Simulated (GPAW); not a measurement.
# Cost against accuracy in the optics of C, part 2 of 2

Aim: to see which settings the spectrum of C depends on, and what each costs.

GPAW 26.7.0; DFT, LDA, plane-wave PAW (GPAW data sets), scalar-relativistic, RPA, optical limit.

So far, electronic dielectric constant ε∞, mean over x, y and z (by symmetry where fewer were run): step 4 (dielectric function, RPA) 5.81.

### 7. Scissors of 1.2 eV

df.py

```python
from gpaw.response.df import DielectricFunction

df = DielectricFunction('full.gpw', frequencies={'type': 'nonlinear', 'domega0': 0.03, 'omega2': 8},
                        ecut=50,
                        eta=0.15,
                        nbands=16,
                        eshift=1.2,
                        txt='df.txt')
for direction in ['x']:
    df.get_dielectric_function(xc='RPA', direction=direction, filename=f'df_{direction}.csv')
```

Run with:

```sh
$ OMP_NUM_THREADS=1 python df.py
```

Numbers of over 12 decimals in the logs are rounded to 6 here.

Log:

```text
Using integrator: PointIntegrator
NonLinearFrequencyDescriptor(from 0.000 to 74.322 eV, 512 points)
Nonperiodic BCs:  [False False False]
Using integrator: PointIntegrator
NonLinearFrequencyDescriptor(from 0.000 to 74.322 eV, 512 points)
Nonperiodic BCs:  [False False False]

Calculating chi0 body with:
    Ground state adapter containing:
    Number of spins: 1
    Number of kpoints: 4913
    Number of irreducible kpoints: 165
    Number of completely occupied states: 4
    Number of partially occupied states: 4

    Linear response parametrization:
    q_c: [0.0, 0.0, 0.0]
[...]
Calculating chi0 optical extensions with:
    Ground state adapter containing:
    Number of spins: 1
    Number of kpoints: 4913
    Number of irreducible kpoints: 165
    Number of completely occupied states: 4
    Number of partially occupied states: 4

    Linear response parametrization:
    Number of frequency points: 512
    Planewave cutoff: 50.0
    Number of bands: 16
    Number of planewaves: 15
    Broadening (eta): 0.15
Integrating chi0 head and wings.

Symmetries of q_c:
    Direct symmetries (Uq -> q): 24
    Indirect symmetries (TUq -> q): 24
In total 48 allowed symmetries.

165 groups of equivalent kpoints. 96.641563% reduction.

Integral kind: spectral function wings
```

Run time: 2.8 s. Hardware: 1 thread of Arm Neoverse V2, shared host; peak memory 0.16 GiB.

This step gave:

| Item | Value |
| --- | --- |
| electronic dielectric constant ε∞, mean over x, y and z (by symmetry where fewer were run) | 5.348 |
| main peak of Im epsilon, first axis | 12.20 eV |

The Im ε has structure finer than the step of the table below, so its rows give means over 0.25 eV, whole bins alone (the curve runs from 0 to 14.0 eV). Peaks (eV: height): base run 11.029: 21.4, 11.633: 21.4, 13.512: 9.04; scissors of 1.2 eV 12.181: 21.5, 12.833: 21.4.

The runs together. The Im ε by photon energy; means over each step:

```
photon energy (eV)  base run  scissors of 1.2 eV
              0.25   0.00329             0.00230
              0.50   0.00661             0.00461
              0.75    0.0100             0.00695
              1.00    0.0135             0.00935
              1.25    0.0171              0.0118
              1.50    0.0209              0.0143
              1.75    0.0249              0.0170
              2.00    0.0293              0.0198
              2.25    0.0339              0.0227
              2.50    0.0390              0.0259
              2.75    0.0448              0.0293
              3.00    0.0511              0.0329
              3.25    0.0584              0.0369
              3.50    0.0669              0.0413
              3.75    0.0771              0.0462
              4.00    0.0894              0.0517
              4.25     0.105              0.0579
              4.50     0.126              0.0652
              4.75     0.156              0.0737
              5.00     0.206              0.0840
              5.25     0.316              0.0968
              5.50     0.613               0.113
              5.75      1.19               0.135
              6.00      2.11               0.168
              6.25      1.74               0.225
              6.50      2.53               0.362
              6.75      3.12               0.687
              7.00      2.60                1.45
              7.25      3.24                2.05
              7.50      3.29                1.81
              7.75      3.71                2.76
              8.00      3.64                3.00
              8.25      4.25                2.68
              8.50      4.37                3.30
              8.75      4.43                3.37
              9.00      5.28                3.71
              9.25      5.59                3.73
              9.50      5.95                4.34
              9.75      6.50                4.33
             10.00      7.39                4.60
             10.25      9.46                5.40
             10.50      10.6                5.61
             10.75      14.9                6.09
             11.00      20.4                6.61
             11.25      16.5                7.77
             11.50      19.1                9.73
             11.75      18.6                11.1
             12.00      11.6                16.4
             12.25      7.78                20.0
             12.50      6.70                16.3
             12.75      6.30                19.9
             13.00      6.50                17.2
             13.25      7.67                10.5
             13.50      8.66                7.46
             13.75      7.08                6.60
```

ε∞ goes from 5.81 to 5.35 and the main peak goes from 11.0 to 12.2 eV, at about the same cost with the bands' step included (this step alone took 2.8 s, against 2.9 s).

### 8. Scissors of 1.6 eV

df.py: that of step 7 with these lines changed.

```diff
@@ -6,3 +6,3 @@
                         nbands=16,
-                        eshift=1.2,
+                        eshift=1.6,
                         txt='df.txt')
```

Run with:

```sh
$ OMP_NUM_THREADS=1 python df.py
```

Log:

```text
Using integrator: PointIntegrator
NonLinearFrequencyDescriptor(from 0.000 to 74.322 eV, 512 points)
Nonperiodic BCs:  [False False False]
Using integrator: PointIntegrator
NonLinearFrequencyDescriptor(from 0.000 to 74.322 eV, 512 points)
Nonperiodic BCs:  [False False False]

Calculating chi0 body with:
    Ground state adapter containing:
    Number of spins: 1
    Number of kpoints: 4913
    Number of irreducible kpoints: 165
    Number of completely occupied states: 4
    Number of partially occupied states: 4

    Linear response parametrization:
    q_c: [0.0, 0.0, 0.0]
[...]
Calculating chi0 optical extensions with:
    Ground state adapter containing:
    Number of spins: 1
    Number of kpoints: 4913
    Number of irreducible kpoints: 165
    Number of completely occupied states: 4
    Number of partially occupied states: 4

    Linear response parametrization:
    Number of frequency points: 512
    Planewave cutoff: 50.0
    Number of bands: 16
    Number of planewaves: 15
    Broadening (eta): 0.15
Integrating chi0 head and wings.

Symmetries of q_c:
    Direct symmetries (Uq -> q): 24
    Indirect symmetries (TUq -> q): 24
In total 48 allowed symmetries.

165 groups of equivalent kpoints. 96.641563% reduction.

Integral kind: spectral function wings
```

Run time: 2.8 s. Hardware: 1 thread; peak memory 0.16 GiB.

This step gave:

* electronic dielectric constant ε∞, mean over x, y and z (by symmetry where fewer were run): 5.213
* main peak of Im epsilon, first axis: 12.60 eV

The Im ε has structure finer than the step of the table below, so its rows give means over 0.5 eV, whole bins alone (the curve runs from 0 to 14.0 eV). Peaks (eV: height): base run 11.03: 21.4, 11.63: 21.4, 13.51: 9.04; scissors of 1.6 eV 12.59: 21.5, 13.25: 21.2.

The runs together. The Im ε by photon energy; means over each step:

```
photon energy (eV)  base run  scissors of 1.6 eV
               0.5   0.00662             0.00413
               1.0    0.0135             0.00838
               1.5    0.0209              0.0128
               2.0    0.0293              0.0176
               2.5    0.0391              0.0230
               3.0    0.0512              0.0290
               3.5    0.0671              0.0361
               4.0    0.0898              0.0447
               4.5     0.127              0.0555
               5.0     0.213              0.0699
               5.5     0.625              0.0903
               6.0      1.85               0.123
               6.5      2.53               0.192
               7.0      2.82               0.498
               7.5      3.41                1.70
               8.0      3.78                2.22
               8.5      4.34                2.85
               9.0      5.20                3.31
               9.5      5.97                3.70
              10.0      7.61                4.33
              10.5      11.1                4.94
              11.0      18.6                5.81
              11.5      18.5                7.07
              12.0      12.1                10.2
              12.5      6.75                18.0
              13.0      6.64                17.9
              13.5      8.22                14.5
```

ε∞ goes from 5.81 to 5.21 and the main peak goes from 11.0 to 12.6 eV, at about the same cost with the bands' step included (this step alone took 2.8 s, against 2.9 s).

### 9. Scissors of 2 eV

df.py: that of step 8 with these lines changed.

```diff
@@ -6,3 +6,3 @@
                         nbands=16,
-                        eshift=1.6,
+                        eshift=2.0,
                         txt='df.txt')
```

Run with:

```sh
$ OMP_NUM_THREADS=1 python df.py
```

Log:

```text
Using integrator: PointIntegrator
NonLinearFrequencyDescriptor(from 0.000 to 74.322 eV, 512 points)
Nonperiodic BCs:  [False False False]
Using integrator: PointIntegrator
NonLinearFrequencyDescriptor(from 0.000 to 74.322 eV, 512 points)
Nonperiodic BCs:  [False False False]

Calculating chi0 body with:
    Ground state adapter containing:
    Number of spins: 1
    Number of kpoints: 4913
    Number of irreducible kpoints: 165
    Number of completely occupied states: 4
    Number of partially occupied states: 4

    Linear response parametrization:
    q_c: [0.0, 0.0, 0.0]
[...]
Calculating chi0 optical extensions with:
    Ground state adapter containing:
    Number of spins: 1
    Number of kpoints: 4913
    Number of irreducible kpoints: 165
    Number of completely occupied states: 4
    Number of partially occupied states: 4

    Linear response parametrization:
    Number of frequency points: 512
    Planewave cutoff: 50.0
    Number of bands: 16
    Number of planewaves: 15
    Broadening (eta): 0.15
Integrating chi0 head and wings.

Symmetries of q_c:
    Direct symmetries (Uq -> q): 24
    Indirect symmetries (TUq -> q): 24
In total 48 allowed symmetries.

165 groups of equivalent kpoints. 96.641563% reduction.

Integral kind: spectral function wings
```

Run time: 2.8 s. Hardware: 1 thread; peak memory 0.16 GiB.

Read-outs, printed or worked out from the files:

| Property | Result |
| --- | --- |
| electronic dielectric constant ε∞, mean over x, y and z (by symmetry where fewer were run) | 5.087 |
| main peak of Im epsilon, first axis | 13.00 eV |

The Im ε has structure finer than the step of the table below, so its rows give means over 0.25 eV, whole bins alone (the curve runs from 0 to 14.0 eV). Peaks (eV: height): base run 11.029: 21.4, 11.633: 21.4, 13.512: 9.04; scissors of 2 eV 13.000: 21.6, 13.599: 21.2.

The runs together. The Im ε by photon energy; means over each step:

```
photon energy (eV)  base run  scissors of 2 eV
              0.25   0.00329           0.00186
              0.50   0.00661           0.00372
              0.75    0.0100           0.00561
              1.00    0.0135           0.00753
              1.25    0.0171           0.00949
              1.50    0.0209            0.0115
              1.75    0.0249            0.0136
              2.00    0.0293            0.0158
              2.25    0.0339            0.0181
              2.50    0.0390            0.0205
              2.75    0.0448            0.0230
              3.00    0.0511            0.0257
              3.25    0.0584            0.0287
              3.50    0.0669            0.0318
              3.75    0.0771            0.0353
              4.00    0.0894            0.0390
              4.25     0.105            0.0432
              4.50     0.126            0.0479
              4.75     0.156            0.0531
              5.00     0.206            0.0591
              5.25     0.316            0.0660
              5.50     0.613            0.0742
              5.75      1.19            0.0840
              6.00      2.11            0.0960
              6.25      1.74             0.112
              6.50      2.53             0.132
              6.75      3.12             0.162
              7.00      2.60             0.212
              7.25      3.24             0.321
              7.50      3.29             0.621
              7.75      3.71              1.21
              8.00      3.64              2.10
              8.25      4.25              1.76
              8.50      4.37              2.53
              8.75      4.43              3.11
              9.00      5.28              2.63
              9.25      5.59              3.24
              9.50      5.95              3.31
              9.75      6.50              3.71
             10.00      7.39              3.65
             10.25      9.46              4.26
             10.50      10.6              4.37
             10.75      14.9              4.43
             11.00      20.4              5.29
             11.25      16.5              5.60
             11.50      19.1              5.98
             11.75      18.6              6.50
             12.00      11.6              7.40
             12.25      7.78              9.48
             12.50      6.70              10.6
             12.75      6.30              15.0
             13.00      6.50              20.2
             13.25      7.67              16.7
             13.50      8.66              19.0
             13.75      7.08              18.6
```

ε∞ goes from 5.81 to 5.09, at about the same cost with the bands' step included (this step alone took 2.8 s, against 2.9 s).

### 10. The ladder

Times include the step that made the bands; memory is that of the last step alone.

Times are for 1 thread of Arm Neoverse V2, shared host. Results by setting:

```
no.                       run  electronic dielectric constant ε∞, mean over x, y and z (by symmetry where fewer were run)  time  memory (GiB)
  1  dielectric function, RPA                                                                                       5.814  17 s          0.16
  2        scissors of 0.4 eV                                                                                       5.647  17 s          0.16
  3        scissors of 0.8 eV                                                                                       5.492  17 s          0.16
  4        scissors of 1.2 eV                                                                                       5.348  17 s          0.16
  5        scissors of 1.6 eV                                                                                       5.213  17 s          0.16
  6          scissors of 2 eV                                                                                       5.087  17 s          0.16
```

### 11. What came out

| Item | Value |
| --- | --- |
| electronic dielectric constant ε∞, mean over x, y and z (by symmetry where fewer were run) (RPA) | 5.81 |
| main peak of Im epsilon, first axis | 11.0 eV |

ε∞ moves most in “scissors of 2 eV” (-12 %), “scissors of 1.6 eV” (-10 %) and “scissors of 1.2 eV” (-8 %). On the mesh the gap is 4.10 eV and the least direct gap 5.55 eV, so on this mesh the band edges lie at different points. Across the runs of step 10 the electronic dielectric constant ε∞, mean over x, y and z (by symmetry where fewer were run) runs from 5.09 (scissors of 2 eV) to 5.81 (dielectric function, RPA). Excitons and phonon-assisted transitions are missing; LDA gaps are as a rule too small, which pulls the onset down and ε∞ up. The sum runs over mesh points, so small or evenly spaced maxima can still be ripples of the mesh.

[Machine, clock and banner lines and Python warnings are left out of the logs.]

[Logs are printed without paths, hosts, clocks, repeated set-up lines and the standing remarks that a program may print on its own settings, such as how far it seeks lower states.]

[Hosts, paths, dates, database ids (printed as entryN), source tags and the programs' standing remarks are cut or masked in the printed files.]
